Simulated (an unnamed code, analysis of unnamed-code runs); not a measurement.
# MgB2C2 (Pnnm): V_C-Ir_B, q = 0, part 2 of 2

Aim: the structure, spin and electronic states of V_C-Ir_B in MgB2C2 (Pnnm) with charge 0. The model is a cell of 60 host atoms with 1 site emptied and 1 Ir put on a site of the host.

unnamed code; plane-wave PAW DFT, PBEsol; relaxation and single points of a defect supercell.

So far: Set-up; Geometry, PBEsol.

### 3. Single point on the relaxed structure

Level of this step: plane-wave PAW DFT, PBEsol; single point of a neutral defect supercell on the structure relaxed with PBEsol; PAW set soft_1 (unnamed code).

This run also reports how far each state near the gap is spread.

q0.point/input.yaml reads:

```yaml
crystal:
  checkpoint: "../q0.relax_smeared.run"
  host: checkpoint
basis:
  ecutwfc: 420
  xc_grid: 2
hamiltonian:
  xc: pbesol
  pseudopotentials: { kind: paw, paw: { folder: soft_1 }, xc_functional: pbe }
kpoints:
  mp_grid: { grid: [1, 1, 1] }
scf:
  occupations: { method: fermi_dirac, width: 0.01 }
  max_iter: 100
output:
  forces: true
  eigenvalues: true
  charged_corrections:
    epsilon: [10.49, 6.47, 9.36]
    static_epsilon: [15.97, 10.3, 13.23]
    defect_position: [0.597848, 0.64776, 0.5]
  eigenstates: { localisation: true }
  populations: true
  band_densities: [{ bands: [v1, v1] }, { bands: [c1, c1] }]
  write_density: true
  write_potential: true
  volumetric_format: npy
checkpoint:
  read: "../q0.relax_smeared.run"
  write: "../q0.point.run"
  compress: false
  write_wavefunctions: false
  write_every: 100000
```

On the command line:

```console
$ dft run input.yaml --threads 4 --pin off --max-ram 7536MiB --backend cpu --events-out ev --progress --plain --runs-dir out
```

Numbers of over 12 decimals in the logs are rounded to 6 here.

The log of the run:

```text
[...]
crystal.checkpoint: the structure is that of <dir>, a `relax` run, at its step 14: its result, under pbesol at a charge of 0 e; 59 atoms read, 0 with a starting moment; crystal.structure_sha256 for this input is
[...]
Crystal: 59 atoms, lattice volume = 549.435 Å³
Basis set: ecut = 420 eV, 10723 PW (Γ), exchange–correlation on 120×120×120 points (8 copies of the dense FFT grid, shifted against one another)
Bands: 208, of which v1, the nominal top of the filled ones, is band 149 counted from 1 (148 counted from 0)
Symmetry: 1 space group operations
[...]
k-points: 1
[...]
Stability of the state it starts from, as read at its close in the unpolarized treatment: not read negative (Ritz values of 1 − χ₀K, real part plus size of imaginary part, from 1.1 to 1.5, by its mixing steps under no symmetry)
[...]
SCF iter   1: F=—  HF=-43935.928623 eV  |F-HF|=—  |Δ(HF+E_count)|=         —  Δρ=1.58e-7  dr2=1.87e-10  ethr=1.00e-12  ⟨swp⟩=4.0  Hψ=503  notcnv=0
[...]
SCF iter   2: F=-43935.928623 eV  HF=-43935.928623 eV  |F-HF|=5.82e-11  |Δ(HF+E_count)|=  2.91e-11  Δρ=1.01e-7  dr2=7.71e-11  ethr=1.00e-12  ⟨swp⟩=6.0  Hψ=777  notcnv=0
SCF 1 converged in 2 iterations: F = -43935.928623 eV  dr2 = 7.71e-11
[...]
SCF converged after 2 iterations
Free energy (F): -43935.928623 eV
[...]
Internal energy: -43935.928623 eV  (E = F + TS)
E sigma→0 (E₀):  -43935.928623 eV
Fermi energy:    8.971354 eV
[...]
--- Forces (eV/Å), atoms counted from 1 ---
  atom   1  Mg    -0.00133359    -0.00134117    -0.00036068
  atom   2  Mg     0.00068727    -0.00108159    -0.00048566
  [... 19 atoms left out ...]
  atom  22  Mg     0.00053793    -0.00123449     0.00074040
  [... 1 atom left out ...]
  atom  24  Mg    -0.00110988     0.00140352     0.00006739
  [... 3 atoms left out ...]
  atom  28  Ir    -0.00269806     0.00379513     0.00106263
  atom  29  B      0.00435688    -0.00134162    -0.00026707
  [... 9 atoms left out ...]
  atom  39  C      0.00185937    -0.00088315    -0.00296041
  [... 3 atoms left out ...]
  atom  43  Mg    -0.00140337     0.00054082     0.00062557
  [... 3 atoms left out ...]
  atom  47  B     -0.00200147     0.00154251    -0.00210802
  atom  48  B      0.00599859     0.00062344     0.00047817
  [... 4 atoms left out ...]
  atom  53  C     -0.00392708    -0.00092841     0.00324147
  [... 5 atoms left out ...]
  atom  59  C      0.00381676    -0.00125092    -0.00062025
  max |Σ_I F_I| component: 2.02e-6 eV/Å
--- Band table (eV) ---
[...]
--- Löwdin populations: 59 sites ---
  site symbol       q [e]
     0     Mg      8.3199
     1     Mg      8.3152
  [... 19 atoms left out ...]
    21     Mg      8.3629
  [... 1 atom left out ...]
    23     Mg      8.3903
  [... 3 atoms left out ...]
    27     Ir     16.7159
    28      B      3.4232
  [... 9 atoms left out ...]
    38      C      4.7143
  [... 3 atoms left out ...]
    42     Mg      8.3943
  [... 3 atoms left out ...]
    46      B      3.1878
    47      B      3.3855
  [... 4 atoms left out ...]
    52      C      4.6100
  [... 5 atoms left out ...]
    58      C      4.7049
  spilling = 0.005337 (of n_electrons = 298.000000)
--- Band densities, each state counted as filled ---
  window                                       electrons  max residual (eV)  cut levels
  bands: [v1, v1]                               2.000000             2.9e-9           0
  bands: [c1, c1]                               2.000000             2.4e-6           0
```

Wall time 2.7 s (4 threads of Arm Neoverse V1, shared host); peak memory 0.69 GiB.

From eigenstates.tsv, first k-point; energies on the run's zero. The participation number counts the atoms that a state is spread over, of 59; bands count from 0.

| spin | band | energy (eV) | occupation | participation | largest share on | share |
| --- | --- | --- | --- | --- | --- | --- |
| both | 143 | 7.492 | 2.00 | 19.1 | Ir28 | 0.16 |
| both | 144 | 7.783 | 2.00 | 21.4 | Ir28 | 0.15 |
| both | 145 | 7.845 | 2.00 | 9.8 | Ir28 | 0.29 |
| both | 146 | 7.984 | 2.00 | 25.1 | C37 | 0.05 |
| both | 147 | 8.071 | 2.00 | 17.4 | Ir28 | 0.20 |
| both | 148 | 8.288 | 2.00 | 36.2 | Ir28 | 0.07 |
| both | 149 | 9.655 | 0.00 | 25.6 | Ir28 | 0.12 |
| both | 150 | 9.761 | 0.00 | 18.3 | Ir28 | 0.16 |
| both | 151 | 10.108 | 0.00 | 32.0 | B47 | 0.07 |
| both | 152 | 10.193 | 0.00 | 36.5 | B9 | 0.06 |
| both | 153 | 10.511 | 0.00 | 24.6 | B27 | 0.08 |

Under PBEsol at the zone centre alone, the highest filled state is spread over 36 of 59 atoms, and the lowest empty one, 1.37 eV above it, is spread over 26 of 59 atoms.

Valence electrons by atom (Löwdin), nearest atoms first, with the excess over far atoms of the same element, which can also hold differences between inequivalent host sites (the log counts sites from 0):

| atom | distance from the centre (Å) | electrons | excess |
| --- | --- | --- | --- |
| Ir28 | 0.34 | 16.716 | - |
| B29 | 2.04 | 3.423 | 0.261 |
| C39 | 2.10 | 4.714 | 0.095 |
| B48 | 2.10 | 3.385 | 0.223 |
| C59 | 2.21 | 4.705 | 0.085 |
| Mg24 | 2.26 | 8.390 | 0.069 |
| Mg43 | 2.39 | 8.394 | 0.073 |
| Mg22 | 2.78 | 8.363 | 0.041 |

Smooth density of the highest filled band in the ab plane at fractional z = 0.500, through the centre, with atoms of Mg and B and Ir and C within 0.45 Å of it.

Ten steps, logarithmic in the rise over the least value, from '0' (0.00 Å⁻³) to '9' (0.10 Å⁻³), each cell a mean:
```
443334433332033333443455
654333333344443333445676
764333333345555443335788
964333333344566554434689
853333333333467765433358
874333333334447875443346
886433333345786875444446
665433333345787664333445
444433333334446798533334
333333333344348879743333
333334433344435646643333
333334433455443334443333
333335544566554333333333
333334545677654433333333
333334446788765433333333
433333334689964433333344
543333333468854333333456
643333333347864333333356
554333333458986433333334
676533333346776443333333
566643333334554433333333
455654433334333333433333
334445543334433333443333
333334543334423333443333
```
Columns run along a (8.5 Å), rows up along b (8.5 Å). Atoms in or near the plane, at fractional coordinates: Mg at (0.99, 0.51), Mg at (0.50, 0.00), B at (0.30, 0.42), B at (0.81, 0.93), B at (0.20, 0.07), Ir at (0.62, 0.65), C at (0.01, 0.22), C at (0.49, 0.28), C at (0.00, 0.78).

Smooth density of the lowest empty band in the ab plane at fractional z = 0.500, through the centre, with atoms of Mg and B and Ir and C within 0.45 Å of it.

Ten steps, logarithmic in the rise over the least value, from '0' (-0.01 Å⁻³) to '9' (0.13 Å⁻³), each cell a mean:
```
333333333334004444477654
333333333334445666766543
444433333334456677775434
665433344334456677776434
665433344433334677776434
555433444433367577765445
543333445544569868875435
544333455544799878876434
444334456654699568876534
444334556666456565766543
333334567777655675455443
333334677777666666434433
444444577766666655433333
344456666555555554433333
444457886434444444333333
444456787655433333333344
554445667665443333333345
654444455554434433333335
554444444433433333333345
753333333334443333333446
654333333344444333334445
554333333334444444444445
443333333334344344555544
433333333335443334676554
```
Columns run along a (8.5 Å), rows up along b (8.5 Å). Atoms in or near the plane, at fractional coordinates: Mg at (0.99, 0.51), Mg at (0.50, 0.00), B at (0.30, 0.42), B at (0.81, 0.93), B at (0.20, 0.07), Ir at (0.62, 0.65), C at (0.01, 0.22), C at (0.49, 0.28), C at (0.00, 0.78).

Electrostatic potential energy in the ab plane at fractional z = 0.500, through the centre, with atoms of Mg and B and Ir and C within 0.45 Å of it. With pseudopotentials it is smooth inside the atoms' cores, unlike the true potential.

Ten even steps from '0' (-58 eV) to '9' (13 eV), each cell a mean:
```
999998899972005897435899
999999999987436898433689
899999999999888999644688
589999999999999999977764
048999999999988999999861
037999999999855689999983
558999999999621258999997
889999999999620016999999
999999999999830004899888
789999999999973114898754
168999999999998656899610
037998778999999988999720
027896446899999999999861
458997334799999999999986
888998533688999999999999
999999866764689999999999
789999998841159999999986
258999999962038999999973
027999999996458999999972
236889999999889999999996
777646899988899999999999
998533689875689999999999
998633489841158999999999
999865689840016898778999
```
Columns run along a (8.5 Å; values clipped at the 3rd and 97th percentile), rows up along b (8.5 Å). Atoms in or near the plane, at fractional coordinates: Mg at (0.99, 0.51), Mg at (0.50, 0.00), B at (0.30, 0.42), B at (0.81, 0.93), B at (0.20, 0.07), Ir at (0.62, 0.65), C at (0.01, 0.22), C at (0.49, 0.28), C at (0.00, 0.78).

From the caveats of place-levels on the PBEsol run of this state at the zone centre alone, each cut to its opening words:

- charge 0: its only k-point is the zone centre, where a defect's energies can be off by tenths of an eV or more
- charge 0: its displacements don't fall off away from the defect: farther atoms stand 0.032 Å off the host's places

### 4. Summary of results

```yaml
charge: 0
total_moment: none, the run has no spin polarisation
energy_gained_in_the_first_finished_relaxation_of_this_state_as_set_up: 8.17 eV, from the randomly displaced start
largest_displacement_from_the_ideal_sites: 0.71 Å
atoms_nearest_to_the_centre: Ir 0.34, B 2.04, C 2.10, B 2.10, C 2.21, Mg 2.26 Å
highest_filled_state_at_the_first_k_point: spread over 36 of 59 atoms
lowest_empty_state_at_the_first_k_point: 1.37 eV above it, spread over 26 of 59 atoms
```

In words: At charge 0 the cell relaxes by 8.17 eV from its start (a figure that depends in part on that start) in its first finished relaxation; after the last one (PBEsol) atoms stand up to 0.71 Å from the ideal sites; at the first k-point the highest filled state is spread over 36 of 59 atoms and the lowest empty one lies 1.37 eV above it. place-levels (PBEsol) holds charge 0 at 0 μB (lowest) and 2 μB (0.93 eV over the lowest), and puts (0/−1) at 1.12 eV above the valence top, with a gap of 1.25 eV. The energy fell by 8.172 eV from the randomly displaced start; against the sites as typed, Ir28 ends farthest off, by 0.71 Å, once the mean shift is taken out. Limits: sampling at the zone centre alone can move energies of charged and open-shell states by tenths of an eV or more in cells of this size; the images are only 8.3 Å apart; PBEsol makes the gap too small and tends to spread out bound carriers; spin–orbit coupling, which can matter with heavy atoms, is left out.

[Logs are printed without paths, hosts, clocks, repeated set-up lines and the standing remarks that a program may print on its own settings, such as how far it seeks lower states.]

[Hosts, paths, dates, database ids (printed as entryN), source tags and the programs' standing remarks are cut or masked in the printed files.]

[A defect's name tells the site on which it was built; relaxed atoms can leave that site.]

[For some hosts the program warned that the k-mesh of the response run may be too coarse for force constants and the static dielectric constant; such warnings are not shown here.]
